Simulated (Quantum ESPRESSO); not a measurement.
Entries from a set of simulations; values are calculated unless marked as measured.

```
AgI: optical spectrum from first principles
1.0
     0.00000    3.23650    3.23650
     3.23650    0.00000    3.23650
     3.23650    3.23650    0.00000
I Ag
1 1
Direct
  0.75000 0.75000 0.75000
  0.00000 0.00000 0.00000
# method: DFT, PBE, plane waves with norm-conserving potentials (PseudoDojo), scalar-relativistic, independent-particle optical response without local fields and without the non-local commutator (and 2 further levels or steps)
# program: Quantum ESPRESSO 7.5
# settings of one run: response mesh 9×9×9, line width 0.2 eV, cutoff 90 Ry
# cost: 4 runs, 12 min in all on 4 MPI ranks of Arm Neoverse V2, shared host (the runs of this entry)
# notes: The database entry behind the starting cell differs from later determinations by our own check (about 0.3 % short). Excitons and phonon-assisted transitions are missing, and so are local fields; PBE gaps are as a rule too small, which pulls the onset down and ε∞ up. Spin-orbit coupling is left out although heavy atoms are present. epsilon.x leaves out the commutator of the non-local potential, so its intensities are off, as a rule too high.
# electronic dielectric constant ε∞, mean over x, y and z (by symmetry where fewer were run) (independent particles): 5.21
# main peak of Im epsilon, first axis: 6.66 eV
```

[Machine, clock, banner and «Message from routine» lines are left out of the logs.]

[Logs are printed without paths, hosts, clocks, repeated set-up lines and the standing remarks that a program may print on its own settings, such as how far it seeks lower states.]

[Hosts, paths, dates, database ids (printed as entryN), source tags and the programs' standing remarks are cut or masked in the printed files.]
